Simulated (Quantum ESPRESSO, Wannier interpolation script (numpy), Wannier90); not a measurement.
# FePt: Hall response under strain, part 2 of 2

How sensitive is the Hall response of FePt to the lattice?

Quantum ESPRESSO and Wannier90; PBE, plane waves, spinors with spin–orbit coupling; Wannier interpolation.

So far. Step 6 (Sums over the zone): On the meshes from coarse to fine the spin Hall component z:xy at 300 K reads 356, 342 and 343 (hbar/e) S/cm. The last step changes it by under 1 %, so at the Fermi energy the sum has settled for this model. Step 7 (Self-consistent run, Quantum ESPRESSO): The run ends ferromagnetic, in the typed pattern.

## Step 9: Berry-phase sums

Level of this step: Wannier interpolation of PBE plane-wave DFT on spinors with spin-orbit coupling, PseudoDojo norm-conserving fully relativistic potentials; rigid bands, intrinsic parts; majority spin along the axis (Wannier interpolation script (numpy)).

The same sums are made on Wannier90's model.

The input, berry.in:

```
seed = w
model = wannier90
reduce_mesh = true
fermi_energy = 20.66931
temperature = 300
threads = 4
electrons = 18
moments = 0.000 0.000 3.009  -0.000 0.000 0.352
meshes = 30 30 24  60 60 48  90 90 72
outer_window = 10.86 63.52
frozen_window = 10.86 23.67
l_leaves_out = 2 5  # p shells of the metals
broadening = 0.2
plane = -0.5 -0.5 -0.0  1 0 0  0 1 0
plane_points = 61
node_window = 0.2
node_mesh = 14
```

Command:

```console
python berry.py berry.in
```

The log of the run:

```text
Wannier interpolation of Berry-phase quantities

 bands 74, functions 36, k-points 100 (5 5 4), neighbours 6
 states in the outer window: 62 to 73; frozen: 20 to 24
 subspace: Omega_I = 24.8926 A^2 [...]; least singular value of the projections 1.49e-01; [...]; share on the trial orbitals 0.9872
 total spread 44.2598 A^2
   n      centre (A)                     spread (A^2)
   1    0.0000    0.0000    0.0000     1.6484
   2    0.0000    0.0000    0.0000     1.7105
   3    0.0000    0.0000    0.0000     1.6649
   4    0.0000    0.0000    0.0000     1.7532
   5    0.0000    0.0000    0.0000     1.7039
   6    0.0000    0.0000    0.0000     1.7554
[...]
sums are averaged over 16 operations of the point group (8 with time reversal)
 Fermi level of the model for 18 electrons at 300 K: 20.7079 eV (+39 meV from the typed one)
 model ready after 15 s

 anomalous Hall conductivity at the Fermi level (S/cm)
   mesh            T = 0: yz          zx          xy    |  T: yz          zx          xy       seconds   points summed
   30   30   24          0.0         0.0      -864.0  |         0.0         0.0      -879.9      25.3     21600
   60   60   48          0.0         0.0      -853.6  |         0.0         0.0      -902.8      22.8     19600
   90   90   72          0.0         0.0      -943.9  |         0.0         0.0      -913.2      62.1     55000
 mesh 30 30 24: spin Hall z:xy x:yz y:zx     332.7    1086.8     240.6; orbital    1637.0    1363.8    1316.6; Nernst   0.000   0.000  -0.600
 mesh 60 60 48: spin Hall z:xy x:yz y:zx     366.1     997.0     233.8; orbital    1644.7    1351.1    1310.6; Nernst   0.000   0.000  -0.938
 mesh 90 90 72: spin Hall z:xy x:yz y:zx     361.2    1007.7     237.9; orbital    1646.8    1357.6    1312.9; Nernst   0.000   0.000  -0.902
 largest part removed by the averaging on the shifted mesh 30 30 24 (noise of model and mesh): ahc 3, shc 43, ohc 38

 at the Fermi level, T = 300 K: states below 18.000, density of states 1.246 /eV a cell
 anomalous Nernst conductivity yz zx xy (A/(m K)):     0.000     0.000    -0.902
 plasma energies xx yy zz (eV):    6.601    6.601    5.463
 spin moment of the model (muB):    0.000    0.000    3.250
 orbital moment about the atoms (muB):   0.0000   0.0000   0.1372
 spin Hall conductivity ((hbar/e) S/cm); rows current, columns field
   x         0.0        0.0        0.0
             0.0        0.0     1007.7
             0.0     -237.9        0.0
   y         0.0        0.0    -1007.7
             0.0        0.0        0.0
           237.9        0.0        0.0
   z         0.0      361.2        0.0
          -361.2        0.0        0.0
             0.0        0.0        0.0
 orbital (atom-centred) Hall conductivity ((hbar/e) S/cm); rows current, columns field
   x         0.0        0.0        0.0
             0.0        0.0     1357.6
             0.0    -1312.9        0.0
   y         0.0        0.0    -1357.6
             0.0        0.0        0.0
          1312.9        0.0        0.0
   z         0.0     1646.8        0.0
         -1646.8        0.0        0.0
             0.0        0.0        0.0
[...]
curvature map on 61 x 61 points: largest |Omega| x y z (A^2)        0.0        0.0       24.3

 touching points of neighbouring bands within 0.2 eV: 2 found (4 s; the search isn't exhaustive)
    k (fractional)              lower band  E-EF (eV)  Chern number
   0.1621   0.4427   0.0000       17       0.114 line or unresolved
   0.4427   0.1621   0.0000       17       0.114 line or unresolved

 done after 136 s
```

The job ended after 2.3 min (4 threads of Intel Xeon at 2.70GHz, shared host; peak memory 0.45 GiB).

Counting electrons on the dense mesh moves the Fermi energy by +39 meV from the typed one; the mesh and smearing of the self-consistent run and the miss of the model all enter. All sums of the script use the moved value.

The model follows the run's bands within 1.5 eV of the Fermi energy to 17 meV r.m.s. and 135 meV at worst, inside the 50 and 400 meV that were set as limits.

On the meshes from coarse to fine the Hall conductivity along the spin axis at 300 K reads -880, -903 and -913 S/cm. The last step changes it by about 1 %, so at the Fermi energy the sum has settled for this model.

On the meshes from coarse to fine the spin Hall component z:xy at 300 K reads 333, 366 and 361 (hbar/e) S/cm. The last step changes it by about 1 %, so at the Fermi energy the sum has settled for this model.

## Step 10: The other members

The remaining members follow the same steps, on meshes that follow the cell. Their meshes and the values on the three meshes of the zone sum are listed; a run whose values don't stand shows the reason.

```tsv
run	SCF mesh	Wannier mesh	finest sum	net moment (μB)	Hall value where the run is magnetic, else spin Hall, on the three meshes
axial strain -0.040	8×8×6	5×5×4	90×90×72	3.40	-914, -972, -957
volume strain +0.060	8×8×6	5×5×4	90×90×72	3.41	-818, -799, -783
volume strain -0.030	8×8×6	5×5×4	90×90×72	3.31	-913, -876, -837
```

## Step 11: Side by side

```tsv
run	Hall conductivity along the spin axis (S/cm)	spin Hall conductivity ((hbar/e) S/cm)	miss along the path near the Fermi energy, r.m.s. (eV)
unstrained	-842	343	0.0183
axial strain +0.040	-913	361	0.017
axial strain -0.040	-957	360	0.0178
volume strain +0.060	-783	312	0.0173
volume strain -0.030	-837	366	0.0189
```

The runs together. Table of anomalous Hall conductivity by shift of the Fermi energy, zero at the neutral filling:

```tsv
shift of the Fermi energy (eV)	unstrained (S/cm)	axial strain +0.040 (S/cm)	axial strain -0.040 (S/cm)	volume strain +0.060 (S/cm)	volume strain -0.030 (S/cm)
-1.50	-1316	-1302	-1184	-2146	-949
-1.40	-1399	-1735	-1367	-2212	-1177
-1.25	-1594	-2002	-1754	-1216	-1410
-1.15	-1341	-1688	-1906	-1225	-1240
-1.00	-1582	-1310	-2624	-1472	-1789
-0.90	-1521	-2016	-1629	-1248	-1996
-0.80	-2021	-2712	-962	-1297	-2290
-0.65	-2112	-3308	-1090	-1619	-2404
-0.55	-1962	-2285	-881	-1220	-2320
-0.40	-1260	-1377	-762	-967	-1530
-0.30	-1133	-1383	-919	-919	-1284
-0.20	-1018	-1275	-1071	-850	-1102
-0.05	-883	-978	-1048	-817	-880
0.00	-842	-913	-958	-782	-837
0.05	-789	-856	-886	-748	-801
0.20	-664	-674	-710	-628	-679
0.30	-550	-560	-517	-529	-563
0.40	-338	-486	-256	-351	-284
0.55	280	77.5	160	293	233
0.65	-73.1	116	-105	61.9	-153
0.80	-70.8	-79.3	106	-252	-71.7
0.90	-243	-152	998	-159	-202
1.00	250	-252	1383	724	65.3
1.15	1004	497	1138	1199	823
1.25	1087	931	1055	1025	1037
1.40	1033	1150	548	757	1140
1.50	818	883	307	601	957
```

## Step 12: Results

| Property | Result |
| --- | --- |
| Hall conductivity along the spin axis, unstrained | -842 S/cm |
| Hall conductivity along the spin axis, axial strain +0.040 | -913 S/cm |
| Hall conductivity along the spin axis, axial strain -0.040 | -957 S/cm |
| Hall conductivity along the spin axis, volume strain +0.060 | -783 S/cm |
| Hall conductivity along the spin axis, volume strain -0.030 | -837 S/cm |

**Reading.** The Hall conductivity along the spin axis spans 18 % of its largest size. Atoms moved with the cell and were not relaxed. The net moments of the self-consistent runs, an atom, are 1.68 μB (unstrained), 1.65 μB (axial strain +0.040), 1.70 μB (axial strain -0.040), 1.71 μB (volume strain +0.060) and 1.66 μB (volume strain -0.030). The last mesh step of the sums reaches 39 S/cm, and differences under that aren't resolved. Axial strain changes the main axis by the stated share at fixed volume. Only the intrinsic part is computed; wherever there are carriers, scattering adds side-jump and skew parts of either sign. The typed magnetic state was kept.

[Logs and program files are shortened in this print: banners, set-up blocks, solver, clock and traceback lines can be left out without a mark of their own.]

[Logs are printed without paths, hosts, clocks, repeated set-up lines and the standing remarks that a program may print on its own settings, such as how far it seeks lower states.]

[Hosts, paths, dates, database ids (printed as entryN), source tags and the programs' standing remarks are cut or masked in the printed files.]

[Where a cell is said to come from a database of computed structures, the database is the Materials Project.]

[Lattice constants of own cells that a recipe calls measured were typed without a cited source.]

[This study's Quantum ESPRESSO runs used version 7.5.]
